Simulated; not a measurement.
# Direct or indirect: RbScS2 (R-3m)

```cif
data_structure
_symmetry_space_group_name_H-M 'R-3m:H'
_symmetry_Int_Tables_number 166
_cell_length_a 3.8299
_cell_length_b 3.8299
_cell_length_c 22.6560
_cell_angle_alpha 90.000
_cell_angle_beta 90.000
_cell_angle_gamma 120.000
_cell_volume 287.80
loop_
_atom_site_label
_atom_site_type_symbol
_atom_site_symmetry_multiplicity
_atom_site_Wyckoff_symbol
_atom_site_fract_x
_atom_site_fract_y
_atom_site_fract_z
_atom_site_occupancy
Rb1 Rb 3 a 0.00000 0.00000 0.00000 1
Sc1 Sc 3 b 0.66667 0.33333 0.83333 1
S1 S 6 c 0.00000 0.00000 0.77189 1
```

Method: PBE, independent particles, without spin-orbit coupling, line width 0.1 eV (Gaussian). The band structure gives a fundamental gap of 1.73 eV. The spectrum of vertical transitions near the edge:

| E (eV) | Im ε, E ∥ xy | Im ε, E ∥ z |
| --- | --- | --- |
| 1.26 | 0.00 | 0.00 |
| 1.38 | 0.00 | 0.00 |
| 1.50 | 0.00 | 0.00 |
| 1.62 | 0.00 | 0.00 |
| 1.74 | 0.00 | 0.00 |
| 1.86 | 0.00 | 0.00 |
| 1.98 | 0.00 | 0.00 |
| 2.10 | 0.00 | 0.00 |
| 2.22 | 0.00 | 0.00 |
| 2.34 | 0.03 | 0.00 |
| 2.46 | 0.78 | 0.12 |
| 2.58 | 3.65 | 1.02 |
| 2.70 | 7.14 | 2.68 |
| 2.82 | 10.80 | 3.86 |
| 2.94 | 11.42 | 4.27 |
| 3.06 | 10.63 | 4.42 |
| 3.18 | 9.05 | 4.20 |
| 3.30 | 6.35 | 3.91 |
| 3.42 | 4.60 | 3.60 |
| 3.54 | 3.75 | 3.43 |
| 3.66 | 3.53 | 3.58 |
| 3.78 | 3.52 | 3.79 |

(1) Is the gap direct or indirect, and about where do vertical transitions set in?

## Answers

(1) Indirect, by the band path, whose least direct gap is 2.48 eV. The curves fit this: they stay near zero above 1.73 eV and rise only from about 2.5 eV, though a forbidden direct transition would look alike. Lines are broadened by 0.1 eV, which spreads the edge, and phonons, which would give weak absorption from the fundamental gap up, are left out.

Measured cost of the runs behind these results (PBE, RbScS2, 4 atoms, k-mesh 7×7×7, cutoff 420 eV), all on 4 threads of Intel Xeon at 2.50GHz (Skylake/Cascade Lake), shared host:

| run | dense mesh | wall time |
| --- | --- | --- |
| SCF and bands | – | 4.5 s |
| SCF and optical response | 8×8×8 | 73 s |

[Logs are printed without paths, hosts, clocks, repeated set-up lines and the standing remarks that a program may print on its own settings, such as how far it seeks lower states.]
